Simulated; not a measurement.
# Preparing ThBr4 (I4_1/amd) as a host crystal

Before any defect goes in: ThBr4 (I4_1/amd) at rest, and how it screens a charge.

Main program and level: unnamed code; plane-wave PAW DFT, PBEsol; relaxation of the host's cell and atoms; PAW set soft_1, in the first sound run; inputs show where later runs differ.

Report form: the programs' logs are mostly left out.

## Step 1: Set-up

The structure is tetragonal, space group I4_1/amd (No. 141). Conventional cell: a = 8.990 Å, b = 8.990 Å, c = 8.115 Å, α = 90.00°, β = 90.00°, γ = 90.00°. Nearest to Th lie 8 Br at 2.88 to 3.12 Å. Nearest to Br lie 2 Th at 2.88 to 3.12 Å. Farther neighbours and most contacts between anions are not listed.

## Step 2: Host cell relaxation

Cell and atoms are relaxed together, until forces and stress fall under their thresholds.

Input file cell/input.yaml:

```yaml
crystal:
  lattice:
    - [-4.4949006, 4.4949006, 4.0573113]
    - [4.4949006, -4.4949006, 4.0573113]
    - [4.4949006, 4.4949006, -4.0573113]
  atoms:
    - { symbol: Th, position: [0.75, 0.25, 0.5] }
    - { symbol: Th, position: [0.0, 0.0, 0.0] }
    - { symbol: Br, position: [0.23961002, 0.92605015, 0.31355987] }
    - { symbol: Br, position: [0.67605015, 0.86249028, 0.18644013] }
    - { symbol: Br, position: [0.07394985, 0.38750972, 0.31355987] }
    - { symbol: Br, position: [0.51038998, 0.32394985, 0.18644013] }
    - { symbol: Br, position: [0.13750972, 0.32394985, 0.81355987] }
    - { symbol: Br, position: [0.07394985, 0.76038998, 0.68644013] }
    - { symbol: Br, position: [0.61249028, 0.92605015, 0.68644013] }
    - { symbol: Br, position: [0.67605015, 0.48961002, 0.81355987] }
basis:
  ecutwfc: 420
  xc_grid: 2
hamiltonian:
  xc: pbesol
  pseudopotentials: { kind: paw, paw: { folder: soft_1 }, xc_functional: pbe }
kpoints:
  mp_grid: { grid: [5, 5, 5] }
scf:
  occupations: { method: fixed }
  max_iter: 100
relax:
  f_tol: 0.005
  max_steps: 60
  cell: {}
output:
  forces: true
  stress: true
checkpoint:
  write: "../cell.run"
  compress: false
  write_wavefunctions: false
  write_every: 100000
```

On the command line:

```
dft run input.yaml --threads 4 --pin off --max-ram 17899MiB --backend cpu --events-out ev --progress --plain --runs-dir out
```

It took 28 s on 4 threads of Arm Neoverse V2, shared host; peak memory 0.89 GiB; 1.7 min of CPU time.

Step by step:

| step | energy less that of the first step (eV) | largest force component (eV/Å) | pressure (GPa) | volume (Å³) |
| --- | --- | --- | --- | --- |
| 1 | 0.0000 | 0.1545 | -1.67 | 327.90 |
| 2 | -0.0461 | 0.1643 | 0.92 | 311.00 |
| 3 | -0.0652 | 0.0419 | -0.04 | 314.52 |
| 4 | -0.0672 | 0.0163 | -0.05 | 315.24 |
| 5 | -0.0676 | 0.0101 | -0.01 | 314.47 |
| 6 | -0.0677 | 0.0047 | 0.01 | 314.69 |
| 7* | -0.0669 | 0.0047 | 0.01 | 314.69 |

Relaxation steps marked * repeat the geometry before them on a plane-wave basis chosen anew for their cell, so energy and pressure can jump there.

The run keeps the 16 symmetry operations that it works with, so distortions that break them were not tested.

```
conventional cell, symmetrised  before  after  change
                         a (Å)   8.990  8.897  -1.0 %
                         b (Å)   8.990  8.897  -1.0 %
                         c (Å)   8.115  7.952  -2.0 %
              volume (Å³/atom)   32.79  31.47  -4.0 %
```

The atoms that moved most (Å, as changes of fractional coordinates times the final cell):

```
atom      dx      dy      dz  length
 Br8  -0.012   0.000   0.005   0.013
 Br7   0.000   0.012   0.005   0.013
 Br5   0.012   0.000   0.005   0.013
Br10   0.012   0.000  -0.005   0.013
 Br4  -0.012   0.000  -0.005   0.013
 Br6   0.000  -0.012   0.005   0.013
 Br9   0.000  -0.012  -0.005   0.013
 Br3   0.000   0.012  -0.005   0.013
```

Numbers from this step:

```
pressure : 0.01410 GPa
```

The relaxation ends with a largest force component of 0.0047 eV/Å and a pressure of 0.01 GPa.

## Step 3: Dielectric tensors of the host

The response to a uniform electric field gives the electronic dielectric tensor.

This step: plane-wave PAW DFPT, PBEsol; dielectric tensors, Born charges and zone-centre modes of the host; PAW set soft_1.

Input file eps/input.yaml:

```yaml
crystal:
  lattice:
    - [-4.4483306564, 4.4483306564, 3.9758150883]
    - [4.4483306564, -4.4483306564, 3.9758150883]
    - [4.4483306564, 4.4483306564, -3.9758150883]
  atoms:
    - { symbol: Th, position: [0.75, 0.25, 0.5] }
    - { symbol: Th, position: [0.0, 0.0, 0.0] }
    - { symbol: Br, position: [0.2402922003, 0.9254038789, 0.3148883215] }
    - { symbol: Br, position: [0.6754038789, 0.8605155574, 0.1851116785] }
    - { symbol: Br, position: [0.0745961211, 0.3894844426, 0.3148883215] }
    - { symbol: Br, position: [0.5097077997, 0.3245961211, 0.1851116785] }
    - { symbol: Br, position: [0.1394844426, 0.3245961211, 0.8148883215] }
    - { symbol: Br, position: [0.0745961211, 0.7597077997, 0.6851116785] }
    - { symbol: Br, position: [0.6105155574, 0.9254038789, 0.6851116785] }
    - { symbol: Br, position: [0.6754038789, 0.4902922003, 0.8148883215] }
basis:
  ecutwfc: 420
hamiltonian:
  xc: pbesol
  pseudopotentials: { kind: paw, paw: { folder: soft_1 }, xc_functional: pbe }
kpoints:
  mp_grid: { grid: [4, 4, 4] }
scf:
  occupations: { method: fixed }
  max_iter: 100
phonons:
  method: dfpt
  dielectric: true
  rigid_motions: translations
```

It took 3.6 min on 4 threads; peak memory 3 GiB; 14 min of CPU time.

Electronic dielectric tensor:

```
4.85 0.00 0.00
0.00 4.85 0.00
0.00 0.00 4.38
```

Static dielectric tensor:

```
12.45  0.00  0.00
 0.00 12.45  0.00
 0.00  0.00  7.43
```

The principal values of the electronic dielectric tensor are 4.38, 4.85 and 4.85. The principal values of the static dielectric tensor are 7.43, 12.45 and 12.45.

## Step 4: Defect free supercell relaxed in its symmetry

This cell, the one that will hold the defects, is built from the relaxed host. Its coarser k-points can move the atoms a little, so it is relaxed from the symmetric sites, as the reference for the test of stability.

This step: plane-wave PAW DFT, PBEsol; relaxation of the defect-free supercell in its symmetry; PAW set soft_1.

System of this step: ThBr4 (I4_1/amd). The cell holds 80 atoms: 16 Th and 64 Br. Cell: a = 14.884 Å, b = 14.884 Å, c = 14.884 Å, α = 106.6°, β = 106.6°, γ = 115.4°.

Input file pristine.symmetric/input.yaml:

```yaml
crystal:
  lattice:
    - [-8.8966613127, 8.8966613127, 7.9516301766]
    - [8.8966613127, -8.8966613127, 7.9516301766]
    - [8.8966613127, 8.8966613127, -7.9516301766]
  atoms:
    - { symbol: Th, position: [0.375, 0.125, 0.25] }
    - { symbol: Th, position: [0.0, 0.0, 0.0] }
    - { symbol: Br, position: [0.1201461002, 0.4627019394, 0.1574441608] }
    - { symbol: Br, position: [0.3377019394, 0.4302577787, 0.0925558392] }
    - { symbol: Br, position: [0.0372980606, 0.1947422213, 0.1574441608] }
    - { symbol: Br, position: [0.2548538998, 0.1622980606, 0.0925558392] }
    - { symbol: Br, position: [0.0697422213, 0.1622980606, 0.4074441608] }
    - { symbol: Br, position: [0.0372980606, 0.3798538998, 0.3425558392] }
[... 68 atom lines left out ...]
    - { symbol: Br, position: [0.5697422213, 0.6622980606, 0.9074441608] }
    - { symbol: Br, position: [0.5372980606, 0.8798538998, 0.8425558392] }
    - { symbol: Br, position: [0.8052577787, 0.9627019394, 0.8425558392] }
    - { symbol: Br, position: [0.8377019394, 0.7451461001, 0.9074441608] }
basis:
  ecutwfc: 420
  xc_grid: 2
hamiltonian:
  xc: pbesol
  pseudopotentials: { kind: paw, paw: { folder: soft_1 }, xc_functional: pbe }
kpoints:
  mp_grid: { grid: [1, 1, 1] }
scf:
  occupations: { method: fermi_dirac, width: 0.01 }
  max_iter: 100
  lower_state_search: "off"
output:
  forces: true
relax:
  f_tol: 0.015
  max_steps: 60
  escape_saddle: false
checkpoint:
  write: "../pristine.symmetric.run"
  compress: false
  write_wavefunctions: false
  write_every: 100000
```

It took 47 s on 4 threads; peak memory 3 GiB; 3 min of CPU time.

Hardly anything moved in the relaxation; the energy changed by under 0.2 meV an atom.

## Step 5: Defect free supercell relaxed from displaced atoms

This step: plane-wave PAW DFT, PBEsol; relaxation of the defect-free supercell from random displacements, a test of the host's stability; PAW set soft_1.

pristine.rattled/input.yaml, as its differences from pristine.symmetric/input.yaml of step 4:

```diff
@@ -102,6 +102,6 @@
   f_tol: 0.015
-  max_steps: 60
-  escape_saddle: false
+  max_steps: 120
+  random_displacement: { amplitude: 0.06, seed: 283 }
 checkpoint:
-  write: "../pristine.symmetric.run"
+  write: "../pristine.rattled.run"
   compress: false
```

The job ended after 1.8 min (4 threads; peak memory 3 GiB).

Relaxation path:

```csv
step,energy less that of the first step (eV),largest force component (eV/Å)
1,0.0000,0.9927
2,-0.3721,0.7852
3,-0.6907,0.0172
4,-0.6907,0.0169
5,-0.6924,0.0028
```

The atoms that moved most (Å, from the sites as typed, ahead of the random displacement, the mean shift of all atoms taken out):

```csv
atom,dx,dy,dz,length
Br65,-0.002,-0.016,0.002,0.016
Br26,0.014,0.000,0.001,0.014
Br4,0.002,0.014,-0.001,0.014
Br5,-0.002,0.013,0.001,0.013
Br3,-0.013,-0.002,-0.001,0.013
Br17,0.013,-0.001,0.002,0.013
Br34,0.002,-0.012,-0.001,0.012
Br63,0.012,-0.002,-0.002,0.012
```

The relaxation ends 8.7 meV an atom lower than the displaced start, with a largest force component of 0.0028 eV/Å.

## Step 6: Host on a dense mesh

This step: plane-wave PAW DFT, PBEsol; single point of the defect-free host, a test of the k-point sampling; PAW set soft_1.

System of this step: ThBr4 (I4_1/amd). It takes space group I4_1/amd (No. 141, tetragonal). Conventional cell: a = 8.897 Å, b = 8.897 Å, c = 7.952 Å, α = 90.00°, β = 90.00°, γ = 90.00°. Nearest to Th lie 8 Br at 2.86 to 3.06 Å. Br has 2 Th at 2.86 to 3.06 Å nearest. Farther neighbours and most contacts between anions are not listed.

dense/input.yaml, as its differences from eps/input.yaml of step 3:

```diff
@@ -18,2 +18,3 @@
   ecutwfc: 420
+  xc_grid: 2
 hamiltonian:
@@ -22,9 +23,11 @@
 kpoints:
-  mp_grid: { grid: [4, 4, 4] }
+  mp_grid: { grid: [5, 5, 5] }
 scf:
-  occupations: { method: fixed }
+  occupations: { method: fermi_dirac, width: 0.01 }
   max_iter: 100
-phonons:
-  method: dfpt
-  dielectric: true
-  rigid_motions: translations
+  lower_state_search: "off"
+checkpoint:
+  write: "../dense.run"
+  compress: false
+  write_wavefunctions: false
+  write_every: 100000
```

Elapsed: 4.3 s, on 4 threads; peak memory 0.83 GiB; 16 s of CPU time.

## Step 7: Defect free supercell at the zone centre

The supercell is run at the zone centre, to see how far that sampling misses the dense mesh.

System of this step: ThBr4 (I4_1/amd). The cell holds 80 atoms: 16 Th and 64 Br. Cell: a = 14.884 Å, b = 14.884 Å, c = 14.884 Å, α = 106.6°, β = 106.6°, γ = 115.4°.

pristine.sampling_gamma/input.yaml, as its differences from pristine.rattled/input.yaml of step 5:

```diff
@@ -98,10 +98,4 @@
   lower_state_search: "off"
-output:
-  forces: true
-relax:
-  f_tol: 0.015
-  max_steps: 120
-  random_displacement: { amplitude: 0.06, seed: 283 }
 checkpoint:
-  write: "../pristine.rattled.run"
+  write: "../pristine.sampling_gamma.run"
   compress: false
```

Run time: 29 s. Hardware: 4 threads; peak memory 2.9 GiB.

## Step 8: What came out

* primitive cell vectors, lengths: 7.442, 7.442, 7.442 Å
* electronic dielectric constant: principal values (4.38, 4.85, 4.85)
* static dielectric constant: principal values (7.43, 12.45, 12.45)
* gap on the k-mesh of the response run (PBEsol): 2.91 eV
* supercell relaxed in its symmetry less the displaced and relaxed one: 0.001 eV
* energy an atom at the zone centre alone less that on the dense mesh: 0.004 eV

What this shows: Step 5: The energy fell by 0.692 eV from the randomly displaced start; against the sites as typed, Br65 ends farthest off, by 0.02 Å, once the mean shift is taken out. The displaced cell ends within 0.01 eV of the symmetric one relaxed in its symmetry, so no lower structure shows in this supercell. The k-mesh can miss the band edges, so this gap is an upper bound at this level. All at zero temperature.

[Logs are printed without paths, hosts, clocks, repeated set-up lines and the standing remarks that a program may print on its own settings, such as how far it seeks lower states.]

[Hosts, paths, dates, database ids (printed as entryN), source tags and the programs' standing remarks are cut or masked in the printed files.]

[Runs of the host that timed out are not shown.]

[For some hosts the program warned that the k-mesh of the response run may be too coarse for force constants and the static dielectric constant; such warnings are not always shown.]
